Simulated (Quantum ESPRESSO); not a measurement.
# Magnetic state of CrTe from several starts

A self-consistent run ends on one state, which hangs on the start. Several orders of CrTe are started in Quantum ESPRESSO and their energies compared.

Main program and level: Quantum ESPRESSO 7.5; PBE with U = 3.5 eV on Cr d (ortho-atomic projectors); plane waves with GBRV 1.5 PBE potentials, no spin-orbit coupling.

### Step 1. Starting point

The structure is hexagonal, space group P6_3/mmc (No. 194). Conventional cell: a = 3.981 Å, b = 3.981 Å, c = 6.211 Å, α = 90.00°, β = 90.00°, γ = 120.00°. Nearest to Cr lie 6 Te at 2.77 Å and 2 Cr at 3.11 Å. Nearest to Te lie 6 Cr at 2.77 Å. Farther neighbours and most contacts between anions are not listed.

Structure file:

```cif
data_structure
_symmetry_space_group_name_H-M 'P 1'
_symmetry_Int_Tables_number 1
_cell_length_a 3.9810
_cell_length_b 3.9810
_cell_length_c 6.2110
_cell_angle_alpha 90.000
_cell_angle_beta 90.000
_cell_angle_gamma 120.000
_cell_volume 85.25
loop_
_atom_site_label
_atom_site_type_symbol
_atom_site_fract_x
_atom_site_fract_y
_atom_site_fract_z
_atom_site_occupancy
Cr1 Cr 0.00000 0.00000 0.00000 1
Cr2 Cr 0.00000 0.00000 0.50000 1
Te3 Te 0.33333 0.66667 0.25000 1
Te4 Te 0.66667 0.33333 0.75000 1
```

The cell comes from the Crystallography Open Database.

The settings of this session are cheaper than careful work needs (see the inputs), so it shows what such settings give, not the properties of the crystal.

### Step 2. Run 1, typed as ferro ++

The signs are those of the starting moments on the seeded atoms, the atoms that are given a moment.

Input file pw.in:

```
&CONTROL
  calculation = 'scf'
  prefix = 'pwscf'
  outdir = './tmp'
  pseudo_dir = './pseudo'
  disk_io = 'nowf'
/
&SYSTEM
  ibrav = 0
  nat = 4
  ntyp = 2
  ecutwfc = 24
  ecutrho = 288
  nbnd = 31
  occupations = 'smearing'
  smearing = 'fd'
  degauss = 0.00734986
  nspin = 2
  starting_magnetization(1) = 0.2143
  starting_magnetization(2) = 0
/
&ELECTRONS
  conv_thr = 8d-09
  electron_maxstep = 150
  mixing_beta = 0.3
/
ATOMIC_SPECIES
Cr     51.9961 cr_pbe_v1.5.uspp.F.UPF
Te    127.6000 te_pbe_v1.uspp.F.UPF
CELL_PARAMETERS bohr
   7.5229997021    0.0000000000    0.0000000000
  -3.7614998511    6.5151088548    0.0000000000
   0.0000000000    0.0000000000   11.7370889601
ATOMIC_POSITIONS crystal
Cr      0.0000000000    0.0000000000    0.0000000000
Cr      0.0000000000    0.0000000000    0.5000000000
Te      0.3333333333    0.6666666667    0.2500000000
Te      0.6666666667    0.3333333333    0.7500000000
K_POINTS automatic
6 6 6 0 0 0
HUBBARD {ortho-atomic}
U Cr-3d 3.5000
```

Run with:

```
$ OMP_NUM_THREADS=1 mpirun -n 2 pw.x -nk 2 -in pw.in > pw.out
```

Output:

```text
Program PWSCF v.7.5 starts

     Message from routine setup:
     using ibrav=0 with symmetry is DISCOURAGED, use correct ibrav instead

     K-points division:     npool     =       2
     Subspace diagonalization in iterative solution of the eigenvalue problem:

     G-vector sticks info
     --------------------
     sticks:   dense  smooth     PW     G-vecs:    dense   smooth      PW
     Sum        1135     379    121                47529     9103    1677

     Using Slab Decomposition

     bravais-lattice index     =            0
     lattice parameter (alat)  =       7.5230  a.u.
     unit-cell volume          =     575.2718 (a.u.)^3
     number of atoms/cell      =            4
     number of atomic types    =            2
     number of electrons       =        40.00
     number of Kohn-Sham states=           31
     kinetic-energy cutoff     =      24.0000  Ry
     charge density cutoff     =     288.0000  Ry
     scf convergence threshold =      8.0E-09
     mixing beta               =       0.3000
     number of iterations used =            8  plain     mixing
     Exchange-correlation= SLA  PW   PBE  PBE
                           (   1   4   3   4   0   0   0)
     Hubbard projectors: ortho-atomic
     Hubbard parameters of DFT+U (Dudarev formulation) in eV:
     U(Cr-3d) =  3.5000

     Internal variables: lda_plus_u =T, lda_plus_u_kind = 0

     Internal variables: orbital_resolved =F, hub_pot_fix =F, apply_U = F

     celldm(1)=   7.523000  celldm(2)=   0.000000  celldm(3)=   0.000000
     celldm(4)=   0.000000  celldm(5)=   0.000000  celldm(6)=   0.000000

     crystal axes: (cart. coord. in units of alat)
               a(1) = (   1.000000   0.000000   0.000000 )
               a(2) = (  -0.500000   0.866025   0.000000 )
               a(3) = (   0.000000   0.000000   1.560161 )

     reciprocal axes: (cart. coord. in units 2 pi/alat)
               b(1) = (  1.000000  0.577350 -0.000000 )
               b(2) = (  0.000000  1.154701  0.000000 )
               b(3) = (  0.000000 -0.000000  0.640960 )

     PseudoPot. # 1 for Cr read from file:
     cr_pbe_v1.5.uspp.F.UPF
     Pseudo is Ultrasoft + core correction, Zval = 14.0
     Generated by new atomic code, or converted to UPF format
     Using radial grid of  857 points,  6 beta functions with:
                l(1) =   0
                l(2) =   0
                l(3) =   1
                l(4) =   1
                l(5) =   2
                l(6) =   2
     Q(r) pseudized with  8 coefficients,  rinner =    0.950   0.950   0.950
                                                       0.950   0.950

     PseudoPot. # 2 for Te read from file:
     te_pbe_v1.uspp.F.UPF
     Pseudo is Ultrasoft + core correction, Zval =  6.0
     Generated by new atomic code, or converted to UPF format
     Using radial grid of  891 points,  5 beta functions with:
                l(1) =   0
                l(2) =   0
                l(3) =   1
                l(4) =   1
                l(5) =   2
     Q(r) pseudized with  6 coefficients,  rinner =    1.800   1.800   1.800
                                                       1.800   1.800

     atomic species   valence    mass     pseudopotential
     Cr               14.00    51.99610     Cr( 1.00)
     Te                6.00   127.60000     Te( 1.00)

     Starting magnetic structure
     atomic species   magnetization
     Cr              0.214
     Te              0.000

     24 Sym. Ops., with inversion, found (12 have fractional translation)

   Cartesian axes

     site n.     atom                  positions (alat units)
         1        Cr     tau(   1) = (   0.0000000   0.0000000   0.0000000  )
         2        Cr     tau(   2) = (   0.0000000   0.0000000   0.7800804  )
         3        Te     tau(   3) = (  -0.0000000   0.5773503   0.3900402  )
         4        Te     tau(   4) = (   0.5000000   0.2886751   1.1701206  )

     number of k points=    28  Fermi-Dirac smearing, width (Ry)=  0.0073
                       cart. coord. in units 2pi/alat
        k(    1) = (   0.0000000   0.0000000   0.0000000), wk =   0.0046296
        k(    2) = (   0.0000000   0.0000000   0.1068266), wk =   0.0092593
        k(    3) = (   0.0000000   0.0000000   0.2136532), wk =   0.0092593
        k(    4) = (   0.0000000   0.0000000  -0.3204798), wk =   0.0046296
        k(    5) = (   0.0000000   0.1924501   0.0000000), wk =   0.0277778
        [... 23 further k-points ...]

     Dense  grid:    47529 G-vectors     FFT dimensions: (  45,  45,  64)

     Smooth grid:     9103 G-vectors     FFT dimensions: (  24,  24,  40)

     Check: negative core charge=   -0.000001
     Generating pointlists ...
     new r_m :   0.2874 (alat units)  2.1622 (a.u.) for type    1
     new r_m :   0.2874 (alat units)  2.1622 (a.u.) for type    2

     Initial potential from superposition of free atoms

     starting charge      37.9995, renormalised to      40.0000

     negative rho (up, down):  1.816E-03 1.172E-03

     STARTING HUBBARD OCCUPATIONS:

     =================== HUBBARD OCCUPATIONS ===================
     ------------------------ ATOM    1 ------------------------
     Tr[ns(  1)] (up, down, total) =   3.40000  0.00000  3.40000
     Atomic magnetic moment for atom   1 =   3.40000
     [... lines left out ...]
     ------------------------ ATOM    2 ------------------------
     Tr[ns(  2)] (up, down, total) =   3.40000  0.00000  3.40000
     Atomic magnetic moment for atom   2 =   3.40000
     [... lines left out ...]
     Number of occupied Hubbard levels =    6.8000

     Atomic wfc used for Hubbard projectors are orthogonalized

     Starting wfcs are   28 randomized atomic wfcs +    3 random wfcs

     Self-consistent Calculation

     iteration #  1     ecut=    24.00 Ry     beta= 0.30
     Davidson diagonalization with overlap
     ethr =  1.00E-02,  avg # of iterations =  5.2

     =================== HUBBARD OCCUPATIONS ===================
     ------------------------ ATOM    1 ------------------------
     Tr[ns(  1)] (up, down, total) =   3.59574  0.29514  3.89088
     Atomic magnetic moment for atom   1 =   3.30060
     [... lines left out ...]
     ------------------------ ATOM    2 ------------------------
     Tr[ns(  2)] (up, down, total) =   3.59574  0.29514  3.89088
     Atomic magnetic moment for atom   2 =   3.30060
     [... lines left out ...]
     Number of occupied Hubbard levels =    7.7818

     negative rho (up, down):  1.438E-03 1.887E-03

     total energy              =    -402.82447062 Ry
     estimated scf accuracy    <       2.06293638 Ry

     total magnetization       =     7.03 Bohr mag/cell
     absolute magnetization    =     7.12 Bohr mag/cell

     iteration #  2     ecut=    24.00 Ry     beta= 0.30
     Davidson diagonalization with overlap
     ethr =  5.16E-03,  avg # of iterations =  2.4

     negative rho (up, down):  8.364E-04 2.244E-03

     total energy              =    -403.35191830 Ry
     estimated scf accuracy    <       0.39639713 Ry

     total magnetization       =     7.87 Bohr mag/cell
     absolute magnetization    =     8.54 Bohr mag/cell

     iteration #  3     ecut=    24.00 Ry     beta= 0.30
     Davidson diagonalization with overlap
     ethr =  9.91E-04,  avg # of iterations =  1.2

     negative rho (up, down):  0.000E+00 7.119E-03

     total energy              =    -403.41669952 Ry
     estimated scf accuracy    <       0.06758386 Ry

     total magnetization       =     7.94 Bohr mag/cell
     absolute magnetization    =     8.54 Bohr mag/cell

     [... further iterations left out ...]

     iteration #  8     ecut=    24.00 Ry     beta= 0.30
     Davidson diagonalization with overlap
     ethr =  1.16E-07,  avg # of iterations =  2.2

     negative rho (up, down):  0.000E+00 1.223E-02

     total energy              =    -403.43812904 Ry
     estimated scf accuracy    <       0.00000130 Ry

     total magnetization       =     8.00 Bohr mag/cell
     absolute magnetization    =     9.03 Bohr mag/cell

     iteration #  9     ecut=    24.00 Ry     beta= 0.30
     Davidson diagonalization with overlap
     ethr =  3.26E-09,  avg # of iterations =  3.1

     negative rho (up, down):  0.000E+00 1.221E-02

     total energy              =    -403.43813537 Ry
     estimated scf accuracy    <       0.00000193 Ry

     total magnetization       =     8.00 Bohr mag/cell
     absolute magnetization    =     9.04 Bohr mag/cell

     iteration # 10     ecut=    24.00 Ry     beta= 0.30
     Davidson diagonalization with overlap
     ethr =  3.26E-09,  avg # of iterations =  2.0

     negative rho (up, down):  0.000E+00 1.221E-02

     total energy              =    -403.43813831 Ry
     estimated scf accuracy    <       0.00000002 Ry

     total magnetization       =     8.00 Bohr mag/cell
     absolute magnetization    =     9.04 Bohr mag/cell

     iteration # 11     ecut=    24.00 Ry     beta= 0.30
     Davidson diagonalization with overlap
     ethr =  4.47E-11,  avg # of iterations =  3.4

     negative rho (up, down):  0.000E+00 1.221E-02

     Magnetic moment per site  (integrated on atomic sphere of radius R)
     atom   1 (R=0.287)  charge= 12.6344  magn=  3.8791
     atom   2 (R=0.287)  charge= 12.6344  magn=  3.8791
     atom   3 (R=0.287)  charge=  3.4554  magn= -0.2008
     atom   4 (R=0.287)  charge=  3.4554  magn= -0.2008

     End of self-consistent calculation

     =================== HUBBARD OCCUPATIONS ===================
     ------------------------ ATOM    1 ------------------------
     Tr[ns(  1)] (up, down, total) =   4.45655  0.23975  4.69630
     Atomic magnetic moment for atom   1 =   4.21680
     [... lines left out ...]
     ------------------------ ATOM    2 ------------------------
     Tr[ns(  2)] (up, down, total) =   4.45655  0.23975  4.69630
     Atomic magnetic moment for atom   2 =   4.21680
     [... lines left out ...]
     Number of occupied Hubbard levels =    9.3926

     [... lines left out ...]
     the Fermi energy is    11.0346 ev

!    total energy              =    -403.43814065 Ry
     estimated scf accuracy    <          4.7E-09 Ry
     smearing contrib. (-TS)   =      -0.00344754 Ry
     internal energy E=F+TS    =    -403.43469311 Ry

     The total energy is F=E-TS. E is the sum of the following terms:
     one-electron contribution =    -220.40524189 Ry
     hartree contribution      =     126.27535019 Ry
     xc contribution           =     -74.62056166 Ry
     ewald contribution        =    -234.85746225 Ry
     Hubbard energy            =       0.17322250 Ry

     total magnetization       =     8.00 Bohr mag/cell
     absolute magnetization    =     9.04 Bohr mag/cell

     convergence has been achieved in  11 iterations

=------------------------------------------------------------------------------=
   JOB DONE.
=------------------------------------------------------------------------------=
```

It took 19 s on 2 MPI ranks of Intel Xeon Platinum 8488C (Sapphire Rapids), shared host; peak memory 0.29 GiB.

Spin moment in the atom's sphere by atom:

| atom | spin moment in the atom's sphere (μB) |
| --- | --- |
| Cr1 | 3.88 |
| Cr2 | 3.88 |
| Te3 | -0.20 |
| Te4 | -0.20 |

This step gave:

```
smearing term TS       : 0.04691 eV
magnetization          : 8 μB
absolute magnetization : 9.038 μB
final state            : ferromagnetic
```

Spin density in the ac plane at fractional y = 0.000, with atoms of Cr within 0.2 Å of it.

Values in e/Å³, 21 rows by 14 columns, each cell a mean:
```
3.7 2.1 0.7 0.2 0.1 0.0 0.0 0.0 0.0 0.1 0.1 0.5 1.5 3.3
1.7 0.9 0.4 0.1 0.1 0.0 0.0 0.0 0.0 0.0 0.1 0.3 0.7 1.5
0.4 0.3 0.1 0.1 0.0 0.0 0.0 0.0 0.0 0.0 0.0 0.1 0.2 0.4
0.1 0.1 0.1 0.0 0.0 0.0 0.0 0.0 0.0 0.0 0.0 0.0 0.1 0.1
0.1 0.0 0.0 0.0 0.0 0.0 0.0 0.0 0.0 0.0 0.0 0.0 0.0 0.1
0.1 0.1 0.0 0.0 0.0 0.0 0.0 0.0 0.0 0.0 0.0 0.0 0.0 0.1
0.1 0.1 0.1 0.0 0.0 0.0 0.0 0.0 0.0 0.0 0.0 0.1 0.1 0.1
0.5 0.3 0.1 0.1 0.0 0.0 0.0 0.0 0.0 0.0 0.1 0.1 0.3 0.5
2.0 1.0 0.4 0.1 0.1 0.0 0.0 0.0 0.0 0.0 0.1 0.3 0.8 1.7
3.9 2.3 0.8 0.2 0.1 0.0 0.0 0.0 0.0 0.1 0.1 0.5 1.7 3.6
4.0 2.7 0.9 0.2 0.1 0.0 0.0 0.0 0.0 0.1 0.2 0.6 2.0 3.9
2.7 1.4 0.5 0.2 0.1 0.0 0.0 0.0 0.0 0.0 0.1 0.4 1.1 2.4
0.8 0.5 0.2 0.1 0.0 0.0 0.0 0.0 0.0 0.0 0.1 0.2 0.4 0.8
0.2 0.1 0.1 0.0 0.0 0.0 0.0 0.0 0.0 0.0 0.0 0.1 0.1 0.2
0.1 0.1 0.0 0.0 0.0 0.0 0.0 0.0 0.0 0.0 0.0 0.0 0.1 0.1
0.1 0.0 0.0 0.0 0.0 0.0 0.0 0.0 0.0 0.0 0.0 0.0 0.0 0.1
0.1 0.1 0.0 0.0 0.0 0.0 0.0 0.0 0.0 0.0 0.0 0.0 0.1 0.1
0.3 0.2 0.1 0.0 0.0 0.0 0.0 0.0 0.0 0.0 0.0 0.1 0.2 0.3
1.0 0.6 0.2 0.1 0.0 0.0 0.0 0.0 0.0 0.0 0.1 0.2 0.4 0.9
3.2 1.7 0.6 0.2 0.1 0.0 0.0 0.0 0.0 0.1 0.1 0.4 1.3 2.8
4.0 2.8 0.9 0.2 0.1 0.0 0.0 0.0 0.0 0.1 0.2 0.6 2.0 3.9
```
Columns run along a (4.0 Å), rows up along c (6.2 Å). Atoms in or near the plane, at fractional coordinates: Cr at (0.00, 0.00), Cr at (0.00, 0.50).

Valence density in the ac plane at fractional y = 0.000, with atoms of Cr within 0.2 Å of it. It is the smooth field of the valence electrons, not physical close to the nuclei.

Values in e/Å³, 21 rows by 14 columns, each cell a mean:
```
13  9  2  0  0  0  0  0  0  0  0  1  6 13
 6  3  1  0  0  0  0  0  0  0  0  1  2  6
 1  1  0  0  0  0  0  0  0  0  0  0  0  1
 0  0  0  0  0  0  0  0  0  0  0  0  0  0
 0  0  0  0  0  0  0  0  0  0  0  0  0  0
 0  0  0  0  0  0  0  0  0  0  0  0  0  0
 0  0  0  0  0  0  0  0  0  0  0  0  0  0
 1  1  0  0  0  0  0  0  0  0  0  0  1  1
 8  4  1  0  0  0  0  0  0  0  0  1  3  7
12 10  2  0  0  0  0  0  0  0  0  1  7 13
 9 11  3  0  0  0  0  0  0  0  0  1  8 12
11  6  1  0  0  0  0  0  0  0  0  1  4 10
 2  1  0  0  0  0  0  0  0  0  0  0  1  2
 0  0  0  0  0  0  0  0  0  0  0  0  0  0
 0  0  0  0  0  0  0  0  0  0  0  0  0  0
 0  0  0  0  0  0  0  0  0  0  0  0  0  0
 0  0  0  0  0  0  0  0  0  0  0  0  0  0
 1  0  0  0  0  0  0  0  0  0  0  0  0  1
 3  2  1  0  0  0  0  0  0  0  0  0  1  3
12  7  2  0  0  0  0  0  0  0  0  1  5 11
 7 12  3  0  0  0  0  0  0  0  0  2  8 11
```
Columns run along a (4.0 Å), rows up along c (6.2 Å). Atoms in or near the plane, at fractional coordinates: Cr at (0.00, 0.00), Cr at (0.00, 0.50).

(Continued in part 2 of 3.)

[Logs and program files are shortened in this print: banners, set-up blocks, solver, clock and traceback lines can be left out without a mark of their own.]

[Logs are printed without paths, hosts, clocks, repeated set-up lines and the standing remarks that a program may print on its own settings, such as how far it seeks lower states.]

[Hosts, paths, dates, database ids (printed as entryN), source tags and the programs' standing remarks are cut or masked in the printed files.]

[Where a cell is said to come from a database of computed structures, the database is the Materials Project.]
